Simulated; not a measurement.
# Monolayer T-GeI2, strain -4 %: surface electronic structure

Wanted: the bands by layer, the work function or ionisation potential, and valence spectra of monolayer T-GeI2, strain -4 %. Spin–orbit coupling is left out of the bands unless a step names it.

Program: an electronic-structure code. Level of theory: DFT, PBEsol, plane-wave PAW, scalar-relativistic; PAW set soft_1. Results are calculated unless marked as measured.

**1. The structure**

The cell holds 3 atoms: 2 I and 1 Ge. Cell: a = 3.965 Å, b = 3.965 Å, c = 18.395 Å, α = 90.0°, β = 90.0°, γ = 120.0°. It derives from GeI2. How the cell was made: sheets cut from a layered crystal; 1 sheet; biaxial strain (%): -4. Regions: L1, 1 atom (1 I); L2, 1 atom (1 Ge); L3, 1 atom (1 I). Vacuum lies along c.

**2. Relaxing the atoms**

The cut or typed positions aren't at rest, and spectra shift with geometry, so the relaxation comes first. A dispersion term is on.

Contents of input.yaml:

```yaml
crystal:
  lattice:
    - [3.9648, 0.0, 0.0]
    - [-1.9824, 3.4336175213, 0.0]
    - [0.0, 0.0, 18.395]
  atoms:
    - { symbol: I, position: [0.333333333, 0.666666667, 0.592280511] }
    - { symbol: Ge, position: [0.0, 0.0, 0.5] }
    - { symbol: I, position: [0.666666667, 0.333333333, 0.407719489] }
kpoints:
  mp_grid: { grid: [6, 6, 1] }
scf:
  occupations: { method: fermi_dirac, width: 0.02 }
  n_extra_bands: 8
hamiltonian:
  xc: pbesol
  pseudopotentials: { kind: paw, paw: { folder: soft_1 }, xc_functional: pbe }
  dispersion: d3bj
output:
  forces: true
  write_potential: true
  volumetric_format: []
relax:
  f_tol: 0.03
  max_steps: 45
```

Command:

```bash
$ dft run input.yaml --threads 4 --pin off --max-ram 11264MiB --backend cpu --events-out ev --progress --plain --runs-dir out
```

Numbers of over 12 decimals in the logs are rounded to 6 here.

The log of the run:

```text
scf.n_extra_bands = 8 over 24 filled bands (N_el = 48.0): the run solves 32 bands
Engine: dft, aarch64-unknown-linux-gnu
Pseudopotentials: kind: paw
Pseudopotential: I, paw, valence charge 17, recommended cutoff 420 eV (normal), soft_1/I.paw
Pseudopotential: Ge, paw, valence charge 14, recommended cutoff 420 eV (normal), soft_1/Ge.paw
Functional definition: PBEsol
  exchange = pbesol_x
  correlation = pbesol_c
Crystal: 3 atoms, lattice volume = 250.422 Å³
Basis set: ecut = 420 eV, 4945 PW (Γ), exchange–correlation on 54×54×250 points (8 copies of the dense FFT grid, shifted against one another)
Bands: 32, of which v1, the nominal top of the filled ones, is band 24 counted from 1 (23 counted from 0)
Symmetry: 12 space group operations
Space group: P-3m1 (ITA 164), of the structure as read, at distance tolerance 6.3e-5 Å
k-points: 7 of 36
Non-local potential: I, projectors of the file, l = 0: 2, l = 1: 2, l = 2: 2, l = 3: 1
Non-local potential: Ge, projectors of the file, l = 0: 2, l = 1: 2, l = 2: 3, l = 3: 1
PAW form: soft (Blöchl's): semilocal exchange-correlation on the pseudo side does not see the compensation charge
PAW frozen core: I, regenerated for the run's functional, and the local potential with it (the file was generated under x = pbe(κ = 0.804, μ = 0.219515), c = pbe(β = 0.066725))
PAW frozen core: Ge, regenerated for the run's functional, and the local potential with it (the file was generated under x = pbe(κ = 0.804, μ = 0.219515), c = pbe(β = 0.066725))
PAW one-centre angular grid: I, 590 points (default); XC on 64 Gauss nodes
PAW one-centre angular grid: Ge, 590 points (default); XC on 64 Gauss nodes
Initial density: superposition of atomic densities (neutral atoms: chi_scale 0, normalization atom)
Initial wavefunctions: pseudopotential atomic-orbital guess
Functional: x = pbesol(κ = 0.804, μ = 0.123457), c = pbesol(β = 0.046)
iter 1 solved again at ethr=2.44e-4 eV; its pass at ethr=3.10e-3 eV (dr2=1.17e-1 eV) is discarded
SCF iter   1: F=—  HF=-19119.680204 eV  |F-HF|=—  |Δ(HF+E_count)|=         —  Δρ=6.65e-3  dr2=1.20e-1  ethr=2.44e-4  ⟨swp⟩=2.6  Hψ=1610  notcnv=0
preconditioner: auto → Resta (q_TF=auto, 2.072 Å⁻¹)  ε∞=1.8  [insulator: Δε(μ)=2.023 eV  Ē_g=10.886 eV  σ=0.020 eV  W_gap=1.00  n_scr=42 (ndim 8)  ℏωp=10.0 eV  f_vac=0.619  D(μ)=0.00/eV (n_scr^D=0)  ε∞_Penn≈1.8  vacuum switching on, ρ_ref=8.6e-3 e/Å³]
SCF iter   2: F=—  HF=-19119.663976 eV  |F-HF|=—  |Δ(HF+E_count)|=   1.62e-2  Δρ=3.40e-3  dr2=2.46e-2  ethr=2.44e-4  ⟨swp⟩=3.3  Hψ=368  notcnv=0  defer=1
SCF iter   3: F=—  HF=-19119.663461 eV  |F-HF|=—  |Δ(HF+E_count)|=   5.16e-4  Δρ=7.67e-4  dr2=3.50e-3  ethr=5.12e-5  ⟨swp⟩=3.4  Hψ=373  notcnv=0  defer=3
SCF iter   4: F=—  HF=-19119.662984 eV  |F-HF|=—  |Δ(HF+E_count)|=   4.77e-4  Δρ=2.56e-4  dr2=2.40e-4  ethr=7.29e-6  ⟨swp⟩=3.0  Hψ=327  notcnv=0  defer=4
SCF iter   5: F=—  HF=-19119.663011 eV  |F-HF|=—  |Δ(HF+E_count)|=   2.71e-5  Δρ=1.01e-4  dr2=2.15e-5  ethr=4.69e-8  ⟨swp⟩=11.0  Hψ=1829  notcnv=0
SCF iter   6: F=-19119.663015 eV  HF=-19119.663015 eV  |F-HF|=9.62e-8  |Δ(HF+E_count)|=   3.80e-6  Δρ=1.97e-5  dr2=8.46e-7  ethr=4.48e-8  ⟨swp⟩=11.9  Hψ=1921  notcnv=0
SCF 1 converged in 6 iterations: F = -19119.663015 eV  dr2 = 8.46e-7
  greatest PAW one-centre occupation: 0.999 electrons in one spin orbital (limit 2), on the I atom at site 2 (counted from 0), in its partial waves of l = 2
relax step   1: F+E_penalty+E_count = -19119.66301492 eV  Δ(F+E_penalty+E_count) = +0.000e0 eV  max|allowed force component| = 7.173e-1 eV/Å  Δτ_max = 0.0000 Å  (6 SCF iters, dr2 threshold 2.25e-5 eV, accepted)
Initial density: handed on by an earlier stage of this run
Initial wavefunctions: those handed on with the density
iter 1 solved again at ethr=2.39e-4 eV; its pass at ethr=3.10e-3 eV (dr2=1.15e-1 eV) is discarded
SCF iter   1: F=—  HF=-19119.756137 eV  |F-HF|=—  |Δ(HF+E_count)|=         —  Δρ=3.91e-3  dr2=1.11e-1  ethr=2.39e-4  ⟨swp⟩=2.0  Hψ=1099  notcnv=0  defer=20
preconditioner: auto → Resta (q_TF=auto, 2.072 Å⁻¹)  ε∞=1.9  [insulator: Δε(μ)=2.585 eV  Ē_g=10.424 eV  σ=0.020 eV  W_gap=1.00  n_scr=42 (ndim 8)  ℏωp=10.0 eV  f_vac=0.601  D(μ)=0.00/eV (n_scr^D=0)  ε∞_Penn≈1.9  vacuum switching on, ρ_ref=7.9e-3 e/Å³]
SCF iter   2: F=—  HF=-19119.736782 eV  |F-HF|=—  |Δ(HF+E_count)|=   1.94e-2  Δρ=1.75e-3  dr2=2.20e-2  ethr=2.30e-4  ⟨swp⟩=3.4  Hψ=320  notcnv=0  defer=20
SCF iter   3: F=—  HF=-19119.732613 eV  |F-HF|=—  |Δ(HF+E_count)|=   4.17e-3  Δρ=1.03e-3  dr2=2.19e-3  ethr=4.59e-5  ⟨swp⟩=3.3  Hψ=378  notcnv=0  defer=19
SCF iter   4: F=—  HF=-19119.732238 eV  |F-HF|=—  |Δ(HF+E_count)|=   3.75e-4  Δρ=1.76e-4  dr2=5.90e-5  ethr=4.57e-6  ⟨swp⟩=2.0  Hψ=258  notcnv=0  defer=19
SCF iter   5: F=-19119.732249 eV  HF=-19119.732248 eV  |F-HF|=1.23e-6  |Δ(HF+E_count)|=   9.83e-6  Δρ=3.27e-5  dr2=2.61e-6  ethr=6.70e-8  ⟨swp⟩=12.0  Hψ=1935  notcnv=0
SCF 2 converged in 5 iterations: F = -19119.732249 eV  dr2 = 2.61e-6
relax step   2: F+E_penalty+E_count = -19119.73224900 eV  Δ(F+E_penalty+E_count) = -6.923e-2 eV  max|allowed force component| = 3.206e-1 eV/Å  Δτ_max = 0.1973 Å  (5 SCF iters, dr2 threshold 3.22e-5 eV, accepted)
SCF iter   1: F=—  HF=-19119.755912 eV  |F-HF|=—  |Δ(HF+E_count)|=         —  Δρ=1.26e-3  dr2=1.15e-2  ethr=1.98e-4  ⟨swp⟩=6.1  Hψ=632  notcnv=0  defer=19
preconditioner: auto → Resta (q_TF=auto, 2.072 Å⁻¹)  ε∞=1.9  [insulator: Δε(μ)=2.364 eV  Ē_g=10.501 eV  σ=0.020 eV  W_gap=1.00  n_scr=42 (ndim 8)  ℏωp=10.0 eV  f_vac=0.608  D(μ)=0.00/eV (n_scr^D=0)  ε∞_Penn≈1.9  vacuum switching on, ρ_ref=8.0e-3 e/Å³]
SCF iter   2: F=—  HF=-19119.754010 eV  |F-HF|=—  |Δ(HF+E_count)|=   1.90e-3  Δρ=4.97e-4  dr2=1.98e-3  ethr=2.39e-5  ⟨swp⟩=3.1  Hψ=382  notcnv=0  defer=19
SCF iter   3: F=—  HF=-19119.753598 eV  |F-HF|=—  |Δ(HF+E_count)|=   4.12e-4  Δρ=2.97e-4  dr2=1.64e-4  ethr=4.12e-6  ⟨swp⟩=2.1  Hψ=277  notcnv=0  defer=19
SCF iter   4: F=-19119.753567 eV  HF=-19119.753567 eV  |F-HF|=1.29e-7  |Δ(HF+E_count)|=   3.11e-5  Δρ=4.94e-5  dr2=5.23e-6  ethr=1.34e-8  ⟨swp⟩=10.1  Hψ=1808  notcnv=0
SCF 3 converged in 4 iterations: F = -19119.753567 eV  dr2 = 5.23e-6
relax step   3: F+E_penalty+E_count = -19119.75356670 eV  Δ(F+E_penalty+E_count) = -2.132e-2 eV  max|allowed force component| = 4.499e-2 eV/Å  Δτ_max = 0.0578 Å  (4 SCF iters, dr2 threshold 6.43e-6 eV, accepted)
SCF iter   1: F=—  HF=-19119.754064 eV  |F-HF|=—  |Δ(HF+E_count)|=         —  Δρ=2.39e-4  dr2=3.14e-4  ethr=6.58e-6  ⟨swp⟩=4.3  Hψ=517  notcnv=0  defer=19
preconditioner: auto → Resta (q_TF=auto, 2.072 Å⁻¹)  ε∞=1.9  [insulator: Δε(μ)=2.358 eV  Ē_g=10.520 eV  σ=0.020 eV  W_gap=1.00  n_scr=42 (ndim 8)  ℏωp=10.0 eV  f_vac=0.609  D(μ)=0.00/eV (n_scr^D=0)  ε∞_Penn≈1.9  vacuum switching on, ρ_ref=8.0e-3 e/Å³]
SCF iter   2: F=—  HF=-19119.754012 eV  |F-HF|=—  |Δ(HF+E_count)|=   5.14e-5  Δρ=1.01e-4  dr2=5.45e-5  ethr=6.54e-7  ⟨swp⟩=2.0  Hψ=310  notcnv=0  defer=19
SCF iter   3: F=—  HF=-19119.753967 eV  |F-HF|=—  |Δ(HF+E_count)|=   4.50e-5  Δρ=6.26e-5  dr2=8.11e-6  ethr=1.14e-7  ⟨swp⟩=2.0  Hψ=240  notcnv=0  defer=19
SCF iter   4: F=—  HF=-19119.753967 eV  |F-HF|=—  |Δ(HF+E_count)|=   6.66e-7  Δρ=1.52e-5  dr2=5.89e-7  ethr=1.69e-8  ⟨swp⟩=2.0  Hψ=235  notcnv=0  defer=19
SCF iter   5: F=-19119.753967 eV  HF=-19119.753967 eV  |F-HF|=1.83e-8  |Δ(HF+E_count)|=   6.11e-8  Δρ=2.55e-6  dr2=1.90e-8  ethr=2.08e-10  ⟨swp⟩=10.3  Hψ=1369  notcnv=0
SCF 4 converged in 5 iterations: F = -19119.753967 eV  dr2 = 1.90e-8
relax step   4: F+E_penalty+E_count = -19119.75396665 eV  Δ(F+E_penalty+E_count) = -3.999e-4 eV  max|allowed force component| = 3.185e-3 eV/Å  Δτ_max = 0.0096 Å  (5 SCF iters, accepted)
NSCF: frozen V_eff on 7 k-points
the band table was solved once a step of the walk had ended and its energy, with any forces and stress, was formed, with the checks that follow a solve (1571 applications of the Hamiltonian). They found nothing against the state; the energy, forces and stress were not computed again (output.eigenvalues in the input reference)
SCF converged after 5 iterations
Free energy (F): -19119.753967 eV
Harris-Foulkes:  -19119.753967 eV  (|F-HF|=1.83e-8)
Internal energy: -19119.753967 eV  (E = F + TS)
E sigma→0 (E₀):  -19119.753967 eV
Fermi energy:    0.709486 eV
--- Per-component energies (eV) ---
  E_band       = -1253.493244
  E_kinetic    = 411.270420
  E_local      = -28844.918514  (includes V_loc(G=0)·N_el)
  E_nonlocal   = 446.637225
  E_hartree    = 13976.300747
  E_xc         = -286.985562
  E_vxc        = -288.401061  (∫ρ·V_xc dr)
  E_paw        = -11369.495826  (= ΣΔE_a)
  E_vpaw       = -930.688054  (= ΣTr[D̂ρ^β])
  E_aug_tail   = -0.004912  (compensation charges beyond the density's cutoff)
  E_ewald      = 6546.328254
  E_disp       = -0.628010  (pairwise vdW)
  E_core_change = 1.742210  (= ΣΔE_core)
  E_smearing   = -0.000000  (= −TS)
  E_closure    = -0.000000  (closes the sum)
  Σ components = -19119.753967   (vs F -19119.753967, Δ=0.00e0)
--- Forces (eV/Å), atoms counted from 1 ---
  atom   1  I      0.00000000    -0.00000000     0.00318483
  atom   2  Ge    -0.00000000    -0.00000000     0.00000000
  atom   3  I      0.00000000     0.00000000    -0.00318483
  max |Σ_I F_I| component: 9.25e-18 eV/Å
--- Band table (eV; the first three rows and the last of 7) ---
  k-point 0: bands = [... 20 lower, -1.5731, -1.3271, -1.3271, -0.9513, 1.8725, 2.2534, 2.2534, 4.2593, ... 4 higher]
  k-point 1: bands = [... 20 lower, -2.4248, -2.1269, -1.3642, -0.4890, 1.9870, 2.5668, 2.9434, 4.6614, ... 4 higher]
  k-point 2: bands = [... 20 lower, -2.7817, -2.5749, -1.6792, -1.4391, 2.2491, 2.7567, 2.8390, 4.2539, ... 4 higher]
  k-point 6: bands = [... 20 lower, -4.4408, -2.6265, -2.6265, -1.3392, 2.5453, 2.5453, 3.3391, 6.8582, ... 4 higher]
--- Relaxed structure (4 steps of the walk, 4 accepted, 0 SCFs on fresh bases) ---
  F+E_penalty+E_count = -19119.75396665 eV   max|allowed force component| = 3.185e-3 eV/Å
  atoms:
    - { symbol: I, position: [0.333333, 0.666667, 0.599343] }
    - { symbol: Ge, position: [0, 0, 0.5] }
    - { symbol: I, position: [0.666667, 0.333333, 0.400657] }
```

It took 3.9 s on 4 threads of Arm Neoverse V1, shared host; peak memory 0.53 GiB.

Relaxation path:

```tsv
step	energy less that of the first step (eV)	largest force component (eV/Å)
1	0.0000	0.7173
2	-0.0692	0.3206
3	-0.0906	0.0450
4	-0.0910	0.0032
```

Forces are held to the 12 operations that the run works with; a distortion that breaks them can't arise in this run.

The atoms that moved most (Å):

```tsv
atom	dx	dy	dz	length
I3	0.000	0.000	-0.130	0.130
I1	0.000	0.000	0.130	0.130
```

Final coordinates:

```xyz
3
Lattice="3.9648 0.0000 0.0000 -1.9824 3.4336 0.0000 0.0000 0.0000 18.3950" Properties=species:S:1:pos:R:3
I     0.0000    2.2891   11.0249
Ge    0.0000    0.0000    9.1975
I     1.9824    1.1445    7.3701
```

Numbers from this step:

- free energy: -19119.7540 eV
- Fermi energy: 0.7095 eV
- symmetry operations: 12
- gap on the k-mesh: 2.362 eV
- ionisation potential, upper face: 5.321 eV
- upper vacuum level less the lowest empty level (Kohn–Sham affinity): 2.959 eV
- ionisation potential, lower face: 5.321 eV

The relaxation ends 30 meV an atom lower, with a largest force component of 0.0032 eV/Å.

**3. Bands by layer**

The main run: bands along the zone's path, the projected DOS and the planar potential.

Contents of input.yaml:

```yaml
crystal:
  lattice:
    - [3.9648000002, 0.0, 0.0]
    - [-1.9824000001, 3.4336175211, 0.0]
    - [0.0, 0.0, 18.395]
  atoms:
    - { symbol: I, position: [0.3333333333, 0.6666666667, 0.5993433326] }
    - { symbol: Ge, position: [0.0, 0.0, 0.5] }
    - { symbol: I, position: [0.6666666667, 0.3333333333, 0.4006566674] }
kpoints:
  mp_grid: { grid: [12, 12, 1] }
scf:
  occupations: { method: fermi_dirac, width: 0.02 }
  n_extra_bands: 8
hamiltonian:
  xc: pbesol
  pseudopotentials: { kind: paw, paw: { folder: soft_1 }, xc_functional: pbe }
output:
  forces: true
  write_potential: true
  volumetric_format: []
  dos:
    projected: true
    de: 0.05
    e_range: [-30, 12]
    method: { smearing: { sigma: 0.12, scheme: gaussian } }
  eigenstates:
    kpoints:
      - [0.33333333, 0.33333333, 0.0]
      - [0.31666667, 0.31666667, 0.0]
      - [0.3, 0.3, 0.0]
      - [0.28333333, 0.28333333, 0.0]
      - [0.26666667, 0.26666667, 0.0]
      - [0.25, 0.25, 0.0]
      # [... 40 more points ...]
      - [0.36666667, 0.26666667, 0.0]
      - [0.35, 0.3, 0.0]
    e_range: [-8.0, 6.0]
    unfold:
      supercell_matrix: [[1, 0, 0], [0, 1, 0], [0, 0, 1]]
      layers:
        axis: 3
        edges: [0.183206, 0.425493, 0.467382, 0.532618, 0.574507, 0.816794]
```

The log of the run:

```text
[...]
Crystal: 3 atoms, lattice volume = 250.422 Å³
Basis set: ecut = 420 eV, 4945 PW (Γ), exchange–correlation on 54×54×250 points (8 copies of the dense FFT grid, shifted against one another)
Bands: 32, of which v1, the nominal top of the filled ones, is band 24 counted from 1 (23 counted from 0)
Symmetry: 12 space group operations
[...]
k-points: 19 of 144
[...]
SCF iter   7: F=-19119.131748 eV  HF=-19119.131748 eV  |F-HF|=9.04e-8  |Δ(HF+E_count)|=   1.25e-7  Δρ=6.50e-6  dr2=9.72e-8  ethr=2.08e-10  ⟨swp⟩=17.7  Hψ=6019  notcnv=0
SCF 1 converged in 7 iterations: F = -19119.131748 eV  dr2 = 9.72e-8
[...]
NSCF: frozen V_eff on 48 k-points
WARN: The output density's exchange-correlation potential varies sharply where the density is thin. Do not read a vacuum level from v_tot or v_xc, or from such a field of the output density. On a cell that repeats whose density bears no net charge and no dipole along the vacuum's axis use v_es (v_loc + v_h of the components); under efield.dipole_correction with no amplitude use v_es + v_field, which holds any externa [...]
SCF converged after 7 iterations
Free energy (F): -19119.131748 eV
[...]
Internal energy: -19119.131748 eV  (E = F + TS)
E sigma→0 (E₀):  -19119.131748 eV
Fermi energy:    0.743921 eV
[...]
--- Forces (eV/Å), atoms counted from 1 ---
  atom   1  I      0.00000000     0.00000000     0.05514175
  atom   2  Ge     0.00000000     0.00000000     0.00000000
  atom   3  I      0.00000000    -0.00000000    -0.05514175
  max |Σ_I F_I| component: 1.85e-17 eV/Å
--- Band table (eV; the first three rows and the last of 19) ---
  k-point 0: bands = [... 20 lower, -1.5771, -1.3317, -1.3317, -0.9539, 1.8705, 2.2516, 2.2516, 4.2581, ... 4 higher]
  k-point 1: bands = [... 20 lower, -1.7737, -1.7137, -1.3028, -0.5586, 2.0446, 2.3437, 2.3498, 4.4062, ... 4 higher]
  k-point 2: bands = [... 20 lower, -2.4288, -2.1307, -1.3689, -0.4925, 1.9851, 2.5648, 2.9411, 4.6600, ... 4 higher]
  k-point 18: bands = [... 20 lower, -4.4443, -2.6305, -2.6305, -1.3431, 2.5428, 2.5428, 3.3368, 6.8551, ... 4 higher]
```

It took 6.3 s on 4 threads; peak memory 0.62 GiB; 24 s of CPU time.

The column dr2 measures how far the density is from self-consistency, as an energy; F and HF (Harris–Foulkes) agree once it is small.

This step gave:

| Item | Value |
| --- | --- |
| free energy | -19119.1317 eV |
| Fermi energy | 0.7439 eV |
| gap on the k-mesh | 2.289 eV |
| zero of energy | valence-band maximum |
| share of occupied states in no projected shell | 0.0041 of the occupied states in the window |
| ionisation potential, upper face | 5.252 eV |
| upper vacuum level less the lowest empty level (Kohn–Sham affinity) | 2.963 eV |
| ionisation potential, lower face | 5.252 eV |

A(k,E), total over k along the path and E. Zero: valence-band maximum.

Ten even steps from '_' (0.01 eV⁻¹) to '@' (4.56 eV⁻¹), each cell a mean:
```
------======----::..__________..::----::............::------
====--------==--::--::......::========****++++++++##**======
::------------==++**####**####==--------==========--------::
______....________....------::::::....______....____________
____________________________________________________________
____________________________________________________________
____________________________________________________________
________________......________..____________________________
________..::----::::----..::--::--::________________________
..::::--::..______..::==**==--::..::--::__________....::::..
::....________..--++**%%@@@@++--::----==++==--------::....::
__......::--==++==::====::--++++--......::--======--..______
++==--::::----::..==--..__..----==++++++==----::::--++++++++
::::----====----****----::----++==--::::--====++--::..::::::
____..----....==--..____..____..------::......::----..______
..::--::::--++::__________________::::::::--------==++==::..
##**======--..______________________::::____________..--**##
--------..____________________________..::::..____..::------
__________________________________________..::::::::....____
____________________________________________________________
____________________________________________________________
____________________________________________________________
```
Columns: k along the path (Å⁻¹) from 0 to 2.50; rows upwards: E (eV) from -6.54 to 3.79.

A(k,E), top over k along the path and E. Zero: valence-band maximum.

Ten even steps from '0' (0.00 eV⁻¹) to '9' (1.47 eV⁻¹), each cell a mean:
```
222222221000000012211111001222
322222221210001222234333354333
122222223333333211222333322221
000000000001111110000000000000
000000000000000000000000000000
000000000000000000000000000000
000000000000000000000000000000
000000001100000100000000000000
000012222222122222000000000000
223321000124643222320000001222
221000014668996333455433332122
011123464243235531112344431000
543223421331002345543332245555
223344335532223443223344321222
001231143100000122321111221000
123212420000000002112222234311
643333100000000000110000001246
233210000000000000012100011232
000000000000000000000122221000
000000000000000000000000000000
000000000000000000000000000000
000000000000000000000000000000
```
Columns: k along the path (Å⁻¹) from 0 to 2.50; rows upwards: E (eV) from -6.54 to 3.79.

(Part 1 of 2 ends here.)

[Logs are printed without paths, hosts, clocks, repeated set-up lines and the standing remarks that a program may print on its own settings, such as how far it seeks lower states.]

[Hosts, paths, dates, database ids (printed as entryN), source tags and the programs' standing remarks are cut or masked in the printed files.]

[Maps of the electrostatic potential energy from the program leave out the sawtooth potential of an applied field or a dipole correction, so their vacuum need not be flat; work functions include it.]
